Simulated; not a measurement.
All by the program, PBE, independent particles, with spin-orbit coupling, without spin polarisation; meshes and broadenings differ.

Task: Order these by least direct gap, lowest first.
A. ZnInGaO4 (R3m), 12.2 Å³ an atom
B. GaAs (F-43m), 22.6 Å³ an atom
C. Ba2HN (R-3m), 24.0 Å³ an atom
D. GaN (F-43m), 11.4 Å³ an atom

Result: B (0.41 eV), A (1.05 eV), C (1.37 eV), D (1.71 eV).

For reference: GaN, least direct gap 1.71 eV, ε∞ = 6.09 along the first axis, strongest peak along the first axis at 9.02 eV; ZnInGaO4, least direct gap 1.05 eV, ε∞ = 4.81 along the first axis, strongest peak along the first axis at 8.64 eV; Ba2HN, least direct gap 1.37 eV, ε∞ = 7.25 along the first axis, strongest peak along the first axis at 2.39 eV; GaAs, least direct gap 0.41 eV, ε∞ = 14.31 along the first axis, strongest peak along the first axis at 4.24 eV.

Wall times in the study that this comes from, which may hold more runs than are used here (cutoff 420 eV), on shared hosts:

| run | level | formula | atoms | k-mesh | dense mesh | hardware | wall time |
| --- | --- | --- | --- | --- | --- | --- | --- |
| SCF and bands | PBE | GaN | 2 | 9×9×9 | – | 4 threads of Intel Xeon Platinum 8488C (Sapphire Rapids) | 0.57 s |
| SCF and optical response | PBE, spin-orbit | GaN | 2 | 9×9×9 | 10×10×10 | 4 threads of Intel Xeon Platinum 8488C (Sapphire Rapids) | 13 s |
| SCF and bands | PBE | ZnInGaO4 | 7 | 8×8×8 | – | 4 threads of Arm Neoverse V1 | 12 s |
| SCF and optical response | PBE, spin-orbit | ZnInGaO4 | 7 | 8×8×8 | 8×8×8 | 4 threads of Arm Neoverse V1 | 15 min |
| SCF and bands | PBE | Ba2HN | 4 | 7×7×7 | – | 4 threads of Intel Xeon Platinum 8488C (Sapphire Rapids) | 1.8 s |
| SCF and optical response | PBE, spin-orbit | Ba2HN | 4 | 7×7×7 | 8×8×8 | 4 threads of Intel Xeon Platinum 8488C (Sapphire Rapids) | 3.6 min |
| SCF and bands | PBE | GaAs | 2 | 7×7×7 | – | 4 threads of Arm Neoverse V1 | 1.9 s |
| SCF and optical response | PBE, spin-orbit | GaAs | 2 | 7×7×7 | 10×10×10 | 4 threads of Arm Neoverse V1 | 75 s |
